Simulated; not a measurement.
**Nd2In: unfolded bands**

Aim: the bands of Nd2In unfolded onto the small cell's zone, to see what the superstructure does to them. Spin–orbit coupling is left out of the bands unless a step names it.

Method: DFT, LDA+U, plane-wave PAW, default files, scalar-relativistic.

In doubt: a part-filled 4f shell, where there is one, can sit in one of many states, so energies may not be the lowest and differences between runs may mislead; derivatives with an open 4f shell can jump between states, which bears on forces and vibrations.

### Step 1. The starting structure

It takes space group P6_3/mmc (No. 194, hexagonal). The conventional cell has a = 5.573 Å, b = 5.573 Å, c = 6.940 Å, α = 90.00°, β = 90.00°, γ = 120.00°. Nd has 8 Nd at 3.47 to 3.66 Å and 6 In at 3.66 Å nearest. Nd has 5 In at 3.22 to 3.47 Å and 6 Nd at 3.66 Å nearest. In has 11 Nd at 3.22 to 3.66 Å nearest. Farther neighbours are not listed.

### Step 2. Effective bands

The supercell folds the bands of 2 small cells together. Projecting each state on the small cell's wave vectors undoes that and gives the initial-state part of what angle-resolved photoemission maps, without matrix elements.

File input.yaml:

```yaml
crystal:
  lattice:
    - [5.5734190254, 0.0, 0.0]
    - [-2.7867095127, 4.826722462, 0.0]
    - [0.0, 0.0, 6.93966815]
  atoms:
    - { symbol: Nd, position: [0.0, 0.0, 0.0], spin: 3.0 }
    - { symbol: Nd, position: [0.6666666667, 0.3333333333, 0.25], spin: 3.0 }
    - { symbol: Nd, position: [0.3333333333, 0.6666666667, 0.75], spin: 3.0 }
    - { symbol: Nd, position: [0.0, 0.0, 0.5], spin: 3.0 }
    - { symbol: In, position: [0.3333333333, 0.6666666667, 0.25] }
    - { symbol: In, position: [0.6666666667, 0.3333333333, 0.75] }
magnetization:
  spin_polarized: true
kpoints:
  mp_grid: { grid: [6, 6, 6] }
  band_path:
    path:
      - [[0.0, 0.0, 0.0], [0.5, 0.0, 0.0], [0.333333, 0.333333, 0.0], [0.0, 0.0, 0.0], [0.0, 0.0, 0.5], [0.5, 0.0, 0.5], [0.333333, 0.333333, 0.5], [0.0, 0.0, 0.5]]
      - [[0.5, 0.0, 0.5], [0.5, 0.0, 0.0]]
      - [[0.333333, 0.333333, 0.5], [0.333333, 0.333333, 0.0]]
    npoints: 5
scf:
  occupations: { method: fermi_dirac, width: 0.05 }
  n_extra_bands: 11
hamiltonian:
  xc: lda
  pseudopotentials: { kind: paw }
  hubbard: [{ species: Nd, l: f, u_eff: 6 }]
output:
  forces: true
  stress: true
  dos:
    projected: true
    de: 0.05
    e_range: [-30, 12]
    nscf_kmesh: { grid: [12, 12, 8] }
  fatbands: true
  eigenstates:
    kpoints:
      - [0.0, 0.0, 0.0]
      - [0.05, 0.0, 0.0]
      - [0.1, 0.0, 0.0]
      - [0.15, 0.0, 0.0]
      - [0.2, 0.0, 0.0]
      - [0.25, 0.0, 0.0]
      # [... 33 more points ...]
      - [0.0, 0.0, -0.14285714]
      - [0.0, 0.0, -0.07142857]
    e_range: [-9.0, 4.0]
    unfold: { supercell_matrix: [[1, 0, 0], [0, 1, 0], [0, 0, 2]] }
```

Run with:

```console
> dft run input.yaml --threads 4 --pin off --max-ram 10240MiB --backend cpu --events-out ev --progress --plain --runs-dir out
```

Numbers of over 12 decimals in the logs are rounded to 6 here.

The log of the run:

```text
Warning: the band count 52 (scf.n_extra_bands) hosts the net moment |M| = 12.0000 μB (N_el = 82) but caps the reachable moment at 2·n_bands − N_el = 22.0000 μB, below the 57 bands that the automatic rule leaves for it — a moment growing past the seed, or the majority channel's smearing tail, pins there with fewer empty majority states than that count leaves; raise or omit scf.n_extra_bands unless the cap is intended
Nd: projections on atomic orbitals take those of the free atom [Kr 4d10] 4f4 5s2 5p6 5d0 6s2, of charge +0.00 (hamiltonian.pseudopotentials.projection_atoms); the dataset's partial waves leave at most 1.1e-3 of an orbital's norm unspanned inside its sphere
In: projections on atomic orbitals take those of the free atom [Kr] 4d10 5s2 5p1, of charge +0.00 (hamiltonian.pseudopotentials.projection_atoms); the dataset's partial waves leave at most 3.8e-6 of an orbital's norm unspanned inside its sphere
scf.n_extra_bands = 11 over 41 filled bands (N_el = 82.0): the run solves 52 bands
Engine: dft, x86_64-unknown-linux-gnu
Pseudopotentials: kind: paw
Pseudopotential: Nd, paw, valence charge 14, recommended cutoff 420 eV (normal), Nd.paw
Pseudopotential: In, paw, valence charge 13, recommended cutoff 420 eV (normal), In.paw
Functional definition: SPW92
  exchange = slater_x
  correlation = pw_c
Crystal: 6 atoms, lattice volume = 186.686 Å³
Basis set: ecut = 420 eV, 3647 PW (Γ)
Bands: 73, of which v1, the nominal top of the filled ones, is band 41 counted from 1 (40 counted from 0)
Symmetry: 24 space group operations
Space group: P63/mmc (ITA 194), of the structure as read, at distance tolerance 5.7e-5 Å
Magnetic group: BNS 194.263 (UNI 1493), of the structure as read, at distance tolerance 5.7e-5 Å
k-points: 28 of 216
Non-local potential: Nd, projectors of the file, l = 0: 3, l = 1: 2, l = 2: 2, l = 3: 3
Non-local potential: In, projectors of the file, l = 0: 2, l = 1: 2, l = 2: 2, l = 3: 2
PAW form: soft (Blöchl's): semilocal exchange-correlation on the pseudo side does not see the compensation charge
PAW frozen core: Nd, regenerated for the run's functional, and the local potential with it (the file was generated under x = pbe(κ = 0.804, μ = 0.219515), c = pbe(β = 0.066725))
PAW frozen core: In, regenerated for the run's functional, and the local potential with it (the file was generated under x = pbe(κ = 0.804, μ = 0.219515), c = pbe(β = 0.066725))
PAW one-centre angular grid: Nd, 590 points (default); XC on 64 Gauss nodes
PAW one-centre angular grid: In, 590 points (default); XC on 64 Gauss nodes
Initial density: superposition of atomic densities (chi_scale 0.1, normalization cell, long waves kept (reshape's long-wave potential 0.00 eV rms))
Initial wavefunctions: pseudopotential atomic-orbital guess
Functional: x = slater, c = lda
SCF iter   1: F=—  HF=-39487.534528 eV  |F-HF|=—  |Δ(HF+E_count)|=         —  Δρ=4.82e-2 (↑4.24e-2 ↓4.82e-2)  dr2=6.94e0  dr2_m=2.76e0  M=13.691 μB ∫|m|=13.699 μB  β_m=0.30  ethr=3.10e-3  ⟨swp⟩=5.6  Hψ=14727  notcnv=0  defer=239
preconditioner: auto → Kerker (q_TF=auto, 2.379 Å⁻¹)  [metal: Δε(μ)=0.011 eV  Ē_g=11.891 eV  σ=0.050 eV  W_gap=0.06  n_scr=40 (ndim 8)  ℏωp=23.4 eV  f_vac=0.000  D(μ)=9.63/eV (n_scr^D=96)]
spin=Collinear: Kerker preconditioning applied to the charge; magnetization (m = ρ↑ − ρ↓) channel mixes plain (no charge-response kernel on spin).
SCF iter   2: F=—  HF=-39486.985037 eV  |F-HF|=—  |Δ(HF+E_count)|=   5.49e-1  Δρ=3.37e-2 (↑2.91e-2 ↓3.37e-2)  dr2=2.94e0  dr2_m=1.39e0  M=13.812 μB ∫|m|=13.831 μB  β_m=0.59  ethr=3.10e-3  ⟨swp⟩=2.0  Hψ=6375  notcnv=0  defer=1
SCF iter   3: F=—  HF=-39486.878680 eV  |F-HF|=—  |Δ(HF+E_count)|=   1.06e-1  Δρ=4.67e-3 (↑4.13e-3 ↓4.67e-3)  dr2=9.10e-2  dr2_m=1.70e-2  M=14.069 μB ∫|m|=14.121 μB  β_m=0.70  ethr=3.10e-3  ⟨swp⟩=2.7  Hψ=8019  notcnv=0  defer=1
SCF iter   4: F=—  HF=-39486.913118 eV  |F-HF|=—  |Δ(HF+E_count)|=   3.44e-2  Δρ=1.04e-3 (↑1.04e-3 ↓1.01e-3)  dr2=6.08e-3  dr2_m=5.88e-4  M=14.164 μB ∫|m|=14.229 μB  β_m=0.79  ethr=1.11e-4  ⟨swp⟩=3.9  Hψ=8562  notcnv=0
SCF iter   5: F=—  HF=-39486.934796 eV  |F-HF|=—  |Δ(HF+E_count)|=   2.17e-2  Δρ=1.17e-3 (↑1.17e-3 ↓4.07e-4)  dr2=2.74e-3  dr2_m=5.77e-4  M=14.229 μB ∫|m|=14.298 μB  β_m=0.86  ethr=7.41e-6  ⟨swp⟩=2.1  Hψ=7122  notcnv=0
SCF iter   6: F=—  HF=-39486.938129 eV  |F-HF|=—  |Δ(HF+E_count)|=   3.33e-3  Δρ=3.14e-4 (↑3.14e-4 ↓1.41e-4)  dr2=3.30e-4  dr2_m=2.04e-5  M=14.241 μB ∫|m|=14.313 μB  β_m=0.93  ethr=3.35e-6  ⟨swp⟩=2.2  Hψ=7837  notcnv=0
SCF iter   7: F=—  HF=-39486.938770 eV  |F-HF|=—  |Δ(HF+E_count)|=   6.41e-4  Δρ=2.53e-4 (↑2.53e-4 ↓5.69e-5)  dr2=1.65e-4  dr2_m=1.98e-5  M=14.242 μB ∫|m|=14.315 μB  β_m=0.86  ethr=4.02e-7  ⟨swp⟩=2.2  Hψ=7247  notcnv=0
SCF iter   8: F=—  HF=-39479.555555 eV  |F-HF|=—  |Δ(HF+E_count)|=         —  Δρ=7.13e-2 (↑7.13e-2 ↓5.14e-3)  dr2=9.55e0  dr2_m=2.22e0  M=16.071 μB ∫|m|=16.138 μB  β_m=0.86  ethr=2.01e-7  ⟨swp⟩=2.0  Hψ=6854  notcnv=0
Mixer restart at iter 8: flushing history
SCF iter   9: F=—  HF=-39488.166206 eV  |F-HF|=—  |Δ(HF+E_count)|=    8.61e0  Δρ=2.49e-2 (↑2.49e-2 ↓7.75e-3)  dr2=1.56e0  dr2_m=2.14e-1  M=16.678 μB ∫|m|=16.694 μB  β_m=0.90  ethr=2.01e-7  ⟨swp⟩=14.7  Hψ=34755  notcnv=2  defer=8
SCF iter  10: F=—  HF=-39486.399889 eV  |F-HF|=—  |Δ(HF+E_count)|=    1.77e0  Δρ=1.73e-2 (↑1.73e-2 ↓4.63e-3)  dr2=9.25e-1  dr2_m=9.72e-2  M=16.988 μB ∫|m|=16.997 μB  β_m=0.85  ethr=2.01e-7  ⟨swp⟩=8.8  Hψ=26033  notcnv=0  defer=3
SCF iter  11: F=—  HF=-39486.006132 eV  |F-HF|=—  |Δ(HF+E_count)|=   3.94e-1  Δρ=4.07e-3 (↑4.07e-3 ↓2.44e-3)  dr2=2.88e-2  dr2_m=1.11e-2  M=17.093 μB ∫|m|=17.097 μB  β_m=0.83  ethr=2.01e-7  ⟨swp⟩=9.7  Hψ=28687  notcnv=0  defer=25
SCF iter  12: F=—  HF=-39486.260879 eV  |F-HF|=—  |Δ(HF+E_count)|=   2.55e-1  Δρ=5.73e-3 (↑5.73e-3 ↓1.06e-3)  dr2=4.56e-2  dr2_m=1.54e-2  M=16.954 μB ∫|m|=16.959 μB  β_m=0.91  ethr=2.01e-7  ⟨swp⟩=7.2  Hψ=17478  notcnv=0  defer=45
SCF iter  13: F=—  HF=-39486.388942 eV  |F-HF|=—  |Δ(HF+E_count)|=   1.28e-1  Δρ=2.35e-3 (↑2.35e-3 ↓2.28e-4)  dr2=9.70e-3  dr2_m=2.57e-3  M=16.807 μB ∫|m|=16.816 μB  β_m=0.84  ethr=2.01e-7  ⟨swp⟩=8.1  Hψ=22332  notcnv=0  defer=23
SCF iter  14: F=—  HF=-39486.393165 eV  |F-HF|=—  |Δ(HF+E_count)|=   4.22e-3  Δρ=4.16e-4 (↑4.16e-4 ↓1.32e-4)  dr2=3.66e-4  dr2_m=8.62e-5  M=16.791 μB ∫|m|=16.801 μB  β_m=0.92  ethr=2.01e-7  ⟨swp⟩=5.1  Hψ=15182  notcnv=0  defer=3
SCF iter  15: F=—  HF=-39486.407749 eV  |F-HF|=—  |Δ(HF+E_count)|=   1.46e-2  Δρ=1.06e-3 (↑1.06e-3 ↓1.89e-4)  dr2=2.42e-3  dr2_m=5.02e-4  M=16.717 μB ∫|m|=16.728 μB  β_m=0.96  ethr=2.01e-7  ⟨swp⟩=4.1  Hψ=10919  notcnv=0  defer=6  recentre
Bands: 52, of which v1, the nominal top of the filled ones, is band 41 counted from 1 (40 counted from 0)
Symmetry: 4 space group operations
k-points: 68 of 216
Initial density: handed on by an earlier stage of this run
SCF iter   1: F=—  HF=-39454.213374 eV  |F-HF|=—  |Δ(HF+E_count)|=         —  Δρ=5.69e-2 (↑5.69e-2 ↓5.46e-2)  dr2=1.09e1  dr2_m=3.80e0  M=-1.829 μB ∫|m|=21.290 μB  β_m=0.30  ethr=1.22e-6  ⟨swp⟩=10.5  Hψ=51064  notcnv=0
WARN: iteration 1: the fill leaves next to no room in one spin channel (spin ↑): the net moment +22.0000 μB, against the cap that the 52 bands of a channel set, 2·52 − N_el = 22.0000 μB — raise scf.n_extra_bands
preconditioner: auto → Kerker (q_TF=auto, 2.379 Å⁻¹)  [metal: no gap  n_scr=40 (ndim 8)  ℏωp=23.4 eV  f_vac=0.000  D(μ)=0.00/eV (n_scr^D=0)]
spin=Collinear: Kerker preconditioning applied to the charge; magnetization (m = ρ↑ − ρ↓) channel mixes plain (no charge-response kernel on spin).
SCF iter   2: F=—  HF=-39486.054756 eV  |F-HF|=—  |Δ(HF+E_count)|=    3.18e1  Δρ=2.55e-2 (↑2.55e-2 ↓1.15e-2)  dr2=9.98e-1  dr2_m=3.45e-1  M=12.409 μB ∫|m|=12.749 μB  β_m=0.29  ethr=1.22e-6  ⟨swp⟩=34.3  Hψ=89634  notcnv=49  defer=1
SCF iter   3: F=—  HF=-39486.341972 eV  |F-HF|=—  |Δ(HF+E_count)|=   2.87e-1  Δρ=1.92e-2 (↑1.92e-2 ↓9.35e-3)  dr2=5.18e-1  dr2_m=2.12e-1  M=12.757 μB ∫|m|=12.990 μB  β_m=0.30  ethr=1.22e-6  ⟨swp⟩=8.1  Hψ=28378  notcnv=0  defer=634
SCF iter   4: F=—  HF=-39486.775081 eV  |F-HF|=—  |Δ(HF+E_count)|=   4.33e-1  Δρ=1.14e-2 (↑1.14e-2 ↓5.17e-3)  dr2=1.53e-1  dr2_m=7.25e-2  M=13.513 μB ∫|m|=13.625 μB  β_m=0.58  ethr=1.22e-6  ⟨swp⟩=8.6  Hψ=29597  notcnv=0  defer=641
SCF iter   5: F=—  HF=-39487.010860 eV  |F-HF|=—  |Δ(HF+E_count)|=   2.36e-1  Δρ=2.25e-3 (↑2.25e-3 ↓1.10e-3)  dr2=2.61e-2  dr2_m=1.84e-3  M=14.327 μB ∫|m|=14.381 μB  β_m=0.59  ethr=1.22e-6  ⟨swp⟩=10.6  Hψ=32585  notcnv=0  defer=654
SCF iter   6: F=—  HF=-39487.006300 eV  |F-HF|=—  |Δ(HF+E_count)|=   4.56e-3  Δρ=1.55e-3 (↑1.55e-3 ↓1.22e-3)  dr2=1.36e-2  dr2_m=1.62e-3  M=14.375 μB ∫|m|=14.433 μB  β_m=0.72  ethr=1.22e-6  ⟨swp⟩=6.8  Hψ=19016  notcnv=0  defer=645
SCF iter   7: F=—  HF=-39487.007486 eV  |F-HF|=—  |Δ(HF+E_count)|=   1.19e-3  Δρ=9.84e-4 (↑9.84e-4 ↓9.21e-4)  dr2=5.09e-3  dr2_m=9.16e-4  M=14.359 μB ∫|m|=14.422 μB  β_m=0.70  ethr=1.22e-6  ⟨swp⟩=5.5  Hψ=17713  notcnv=0  defer=605
SCF iter   8: F=—  HF=-39487.008213 eV  |F-HF|=—  |Δ(HF+E_count)|=   7.27e-4  Δρ=6.01e-4 (↑5.64e-4 ↓6.01e-4)  dr2=1.46e-3  dr2_m=4.08e-4  M=14.333 μB ∫|m|=14.399 μB  β_m=0.65  ethr=1.22e-6  ⟨swp⟩=4.4  Hψ=16382  notcnv=0  defer=582
SCF iter   9: F=—  HF=-39487.008715 eV  |F-HF|=—  |Δ(HF+E_count)|=   5.02e-4  Δρ=3.42e-4 (↑3.03e-4 ↓3.42e-4)  dr2=3.47e-4  dr2_m=1.41e-4  M=14.310 μB ∫|m|=14.378 μB  β_m=0.83  ethr=1.22e-6  ⟨swp⟩=3.4  Hψ=12046  notcnv=0  defer=563
SCF iter  10: F=—  HF=-39487.009034 eV  |F-HF|=—  |Δ(HF+E_count)|=         —  Δρ=3.81e-5 (↑3.81e-5 ↓1.33e-5)  dr2=3.17e-6  dr2_m=6.67e-7  M=14.278 μB ∫|m|=14.347 μB  β_m=0.83  ethr=4.23e-7  ⟨swp⟩=3.4  Hψ=14824  notcnv=0  defer=564
Mixer restart at iter 10: flushing history
SCF iter  11: F=—  HF=-39487.009037 eV  |F-HF|=—  |Δ(HF+E_count)|=   2.97e-6  Δρ=2.13e-5 (↑2.13e-5 ↓6.31e-6)  dr2=1.36e-6  dr2_m=1.93e-7  M=14.277 μB ∫|m|=14.347 μB  β_m=0.91  ethr=3.87e-9  ⟨swp⟩=4.1  Hψ=16038  notcnv=0  defer=561
SCF iter  12: F=—  HF=-39487.009039 eV  |F-HF|=—  |Δ(HF+E_count)|=   2.45e-6  Δρ=1.71e-5 (↑1.71e-5 ↓2.44e-6)  dr2=5.07e-7  dr2_m=1.33e-7  M=14.277 μB ∫|m|=14.346 μB  β_m=0.81  ethr=1.66e-9  ⟨swp⟩=3.6  Hψ=15683  notcnv=0  defer=561
SCF iter  13: F=—  HF=-39487.009043 eV  |F-HF|=—  |Δ(HF+E_count)|=   3.81e-6  Δρ=1.05e-5 (↑1.05e-5 ↓1.97e-6)  dr2=1.19e-7  dr2_m=5.33e-8  M=14.277 μB ∫|m|=14.346 μB  β_m=0.98  ethr=6.19e-10  ⟨swp⟩=3.9  Hψ=16390  notcnv=0  defer=561
SCF iter  14: F=—  HF=-39487.009046 eV  |F-HF|=—  |Δ(HF+E_count)|=   3.25e-6  Δρ=8.69e-6 (↑8.69e-6 ↓1.72e-6)  dr2=1.60e-7  dr2_m=3.34e-8  M=14.277 μB ∫|m|=14.346 μB  β_m=0.57  ethr=1.46e-10  ⟨swp⟩=4.7  Hψ=19958  notcnv=0  defer=561
SCF iter  15: F=—  HF=-39487.009048 eV  |F-HF|=—  |Δ(HF+E_count)|=   1.63e-6  Δρ=4.85e-6 (↑4.85e-6 ↓1.18e-6)  dr2=2.62e-8  dr2_m=9.95e-9  M=14.277 μB ∫|m|=14.346 μB  β_m=0.99  ethr=1.22e-10  ⟨swp⟩=26.2  Hψ=74031  notcnv=0
SCF iter  16: F=—  HF=-39487.009049 eV  |F-HF|=—  |Δ(HF+E_count)|=   1.31e-6  Δρ=4.25e-6 (↑4.25e-6 ↓4.05e-7)  dr2=1.22e-8  dr2_m=7.75e-9  M=14.277 μB ∫|m|=14.346 μB  β_m=1.00  ethr=3.20e-11  ⟨swp⟩=5.5  Hψ=35731  notcnv=0
SCF iter  17: F=—  HF=-39487.009050 eV  |F-HF|=—  |Δ(HF+E_count)|=   1.03e-6  Δρ=3.89e-6 (↑3.89e-6 ↓3.43e-7)  dr2=7.35e-9  dr2_m=6.48e-9  M=14.277 μB ∫|m|=14.346 μB  β_m=0.31  ethr=1.48e-11  ⟨swp⟩=4.6  Hψ=33748  notcnv=0
SCF iter  18: F=—  HF=-39487.009052 eV  |F-HF|=—  |Δ(HF+E_count)|=   2.21e-6  Δρ=3.55e-6 (↑3.55e-6 ↓6.61e-7)  dr2=8.80e-9  dr2_m=5.08e-9  M=14.277 μB ∫|m|=14.346 μB  β_m=0.12  ethr=8.96e-12  ⟨swp⟩=5.8  Hψ=39085  notcnv=0
SCF iter  19: F=—  HF=-39487.009054 eV  |F-HF|=—  |Δ(HF+E_count)|=   1.71e-6  Δρ=3.02e-6 (↑3.02e-6 ↓7.48e-7)  dr2=5.48e-9  dr2_m=3.93e-9  M=14.277 μB ∫|m|=14.346 μB  β_m=0.30  ethr=8.96e-12  ⟨swp⟩=5.5  Hψ=38270  notcnv=0
SCF iter  20: F=-39487.009058 eV  HF=-39487.009058 eV  |F-HF|=5.30e-8  |Δ(HF+E_count)|=   4.27e-6  Δρ=1.89e-6 (↑1.89e-6 ↓5.94e-7)  dr2=3.05e-9  dr2_m=1.63e-9  M=14.277 μB ∫|m|=14.346 μB  ethr=6.68e-12  ⟨swp⟩=7.4  Hψ=45412  notcnv=0
SCF 1 converged in 20 iterations: F = -39487.009058 eV  dr2 = 3.05e-9
  greatest PAW one-centre occupation: 0.988 electrons in one spin orbital (limit 2), on the Nd atom at site 3 (counted from 0), in its partial waves of l = 0
Initial density: read from a saved state, or passed on in memory by an earlier SCF of this step, an earlier step, the calling program or the single point that the run made first
Starting moments: Σ|m| = 12 μB on 4 of 6 sites; this step starts from the density that it was given
iter 1 solved again at ethr=1.06e-11 eV; its pass at ethr=1.22e-6 eV (dr2=8.65e-9 eV) is discarded
SCF iter   1: F=—  HF=-39487.009058 eV  |F-HF|=—  |Δ(HF+E_count)|=         —  Δρ=1.89e-6 (↑1.89e-6 ↓5.94e-7)  dr2=3.05e-9  dr2_m=1.63e-9  M=14.277 μB ∫|m|=14.346 μB  ethr=1.06e-11  ⟨swp⟩=2.0  Hψ=107710  notcnv=0
preconditioner: auto → Kerker (q_TF=auto, 2.379 Å⁻¹)  [metal: Δε(μ)=0.006 eV  Ē_g=12.893 eV  σ=0.050 eV  W_gap=0.03  n_scr=40 (ndim 8)  ℏωp=23.4 eV  f_vac=0.000  D(μ)=7.70/eV (n_scr^D=60)]
spin=Collinear: Kerker preconditioning applied to the charge; magnetization (m = ρ↑ − ρ↓) channel mixes plain (no charge-response kernel on spin).
SCF iter   2: F=—  HF=-39487.009100 eV  |F-HF|=—  |Δ(HF+E_count)|=   4.13e-5  Δρ=2.86e-4 (↑2.86e-4 ↓5.17e-5)  dr2=5.53e-4  dr2_m=2.68e-5  M=14.279 μB ∫|m|=14.348 μB  ethr=1.22e-6  ⟨swp⟩=2.0  Hψ=39518  notcnv=0
SCF iter   3: F=—  HF=-39487.009058 eV  |F-HF|=—  |Δ(HF+E_count)|=   4.20e-5  Δρ=9.82e-6 (↑9.82e-6 ↓7.35e-6)  dr2=2.04e-6  dr2_m=2.40e-8  M=14.277 μB ∫|m|=14.347 μB  ethr=8.60e-7  ⟨swp⟩=1.4  Hψ=15567  notcnv=0
SCF iter   4: F=-39487.009060 eV  HF=-39487.009060 eV  |F-HF|=2.44e-9  |Δ(HF+E_count)|=   2.97e-6  Δρ=1.83e-6 (↑1.83e-6 ↓1.51e-6)  dr2=9.70e-9  dr2_m=2.00e-9  M=14.277 μB ∫|m|=14.346 μB  ethr=1.22e-10  ⟨swp⟩=3.6  Hψ=25839  notcnv=0
SCF 2 converged in 4 iterations: F = -39487.009060 eV  dr2 = 9.70e-9
an SCF along what the orbitals of the run's state read of its open shells (or to have them read: on a GPU, or by another smearing), with 20 of the crystal's symmetry operations given up (68 k-points in place of 28), reached no lower state that the run goes on to. This is no proof of a minimum
NSCF: frozen V_eff on 48 k-points
NSCF: frozen V_eff on 320 k-points
[...]
SCF converged after 35 iterations (15 of them in the search for the orbital order of the open f shells)
Magnetization: 14.2772 μB (48.1386 up, 33.8614 down)
Absolute magnetization: 14.3448 μB (∫|ρ↑−ρ↓|, with the PAW one-centre terms)
Spin contamination: 0.0295 ħ² per cell (⟨S²⟩ above its minimum at these occupations)
Per-site moments (μB) at R_I (Å): [(3.392048, 1.431307), (3.202418, 1.327349), (3.202418, 1.327349), (3.392691, 1.431307), (-0.00775009, 1.327349), (-0.00775009, 1.327349)]
Free energy (F): -39487.009058 eV
Harris-Foulkes:  -39487.009058 eV  (|F-HF|=5.30e-8)
Internal energy: -39486.946321 eV  (E = F + TS)
E sigma→0 (E₀):  -39486.977689 eV
Entropy (-TS):   -0.062738 eV (-10.456 meV/atom)
Fermi energy:    11.379287 eV
--- Per-component energies (eV) ---
  E_band       = -199.284010
  E_kinetic    = 1947.522992
  E_local      = -5142.259805  (includes V_loc(G=0)·N_el)
  E_nonlocal   = 906.753586
  E_hartree    = 2004.776019
  E_xc         = -1329.314372
  E_vxc        = -1184.532615  (∫ρ·V_xc dr)
  E_hubbard    = 1.001240  (on-site DFT+U / exact-exchange correction)
  E_vhub       = -34.569506  (the Hubbard potential's part of the band-sum identity)
  E_paw        = -30477.382485  (= ΣΔE_a)
  E_vpaw       = -701.750724  (= ΣTr[D̂ρ^β])
  E_aug_tail   = 0.000050  (compensation charges beyond the density's cutoff)
  E_ewald      = -7401.458258
  E_core_change = 3.414711  (= ΣΔE_core)
  E_smearing   = -0.062738  (= −TS)
  E_closure    = -0.000000  (closes the sum)
  Σ components = -39487.009058   (vs F -39487.009058, Δ=0.00e0)
--- Forces (eV/Å), atoms counted from 1 ---
  atom   1  Nd     0.00000000     0.00000000     0.00000000
  atom   2  Nd     0.00000000     0.02312747    -0.00354106
  atom   3  Nd     0.00000000    -0.02312747     0.00354106
  atom   4  Nd     0.00000000     0.00000000     0.00000000
  atom   5  In     0.00000000     0.00851489     0.00060629
  atom   6  In     0.00000000    -0.00851489    -0.00060629
  max |Σ_I F_I| component: 0.00e0 eV/Å
--- Stress (GPa, compression-positive) ---
       -4.788931       0.000000       0.000000
        0.000000      -4.630166       0.035058
        0.000000       0.035051      -4.202411
  P = ⅓ Tr σ = -4.5405 GPa (-45.405 kbar)
--- Band table (eV; the first three rows and the last of 136) ---
  k-point 0 ↑: bands = [... 37 lower, 6.0437, 6.1346, 6.8146, 9.2459, 9.2471, 9.6579, 10.1759, 10.6935, ... 7 higher]
  k-point 1 ↑: bands = [... 37 lower, 6.0426, 6.1176, 6.7325, 9.3094, 9.3106, 9.6319, 10.3507, 10.3777, ... 7 higher]
  k-point 2 ↑: bands = [... 37 lower, 6.0504, 6.0839, 6.4847, 9.4859, 9.4870, 9.7333, 10.0448, 10.0452, ... 7 higher]
  k-point 67 ↓: bands = [... 37 lower, 12.3857, 12.8451, 12.9525, 13.3566, 13.5283, 13.6394, 13.7984, 13.8130, ... 7 higher]
Occupation matrices written to <dir>
```

The job ended after 6.2 min (4 threads of Intel Xeon 6975P-C (Granite Rapids), shared host; peak memory 5 GiB).

Numbers from this step:

```
free energy                                    : -39487.0091 eV
energy at zero smearing                        : -39486.9777 eV
smearing term TS                               : 0.06274 eV
Fermi energy                                   : 11.38 eV
magnetization                                  : 14.28 μB
absolute magnetization                         : 14.34 μB
site moments                                   : 3.392, 3.202, 3.202, 3.393, -0.007750, -0.007750 μB
symmetry operations                            : 4
pressure                                       : -4.541 GPa
zero of energy                                 : Fermi level
share of occupied states in no projected shell : 0.0015 of the occupied states in the window
DOS at the Fermi level                         : 6.068 states/eV/cell
```

(Part 1 of 2 ends here.)

[Logs are printed without paths, hosts, clocks, repeated set-up lines and the standing remarks that a program may print on its own settings, such as how far it seeks lower states.]

[Hosts, paths, dates, database ids (printed as entryN), source tags and the programs' standing remarks are cut or masked in the printed files.]

[Maps of the electrostatic potential energy from the program leave out the sawtooth potential of an applied field or a dipole correction, so their vacuum need not be flat; work functions include it.]
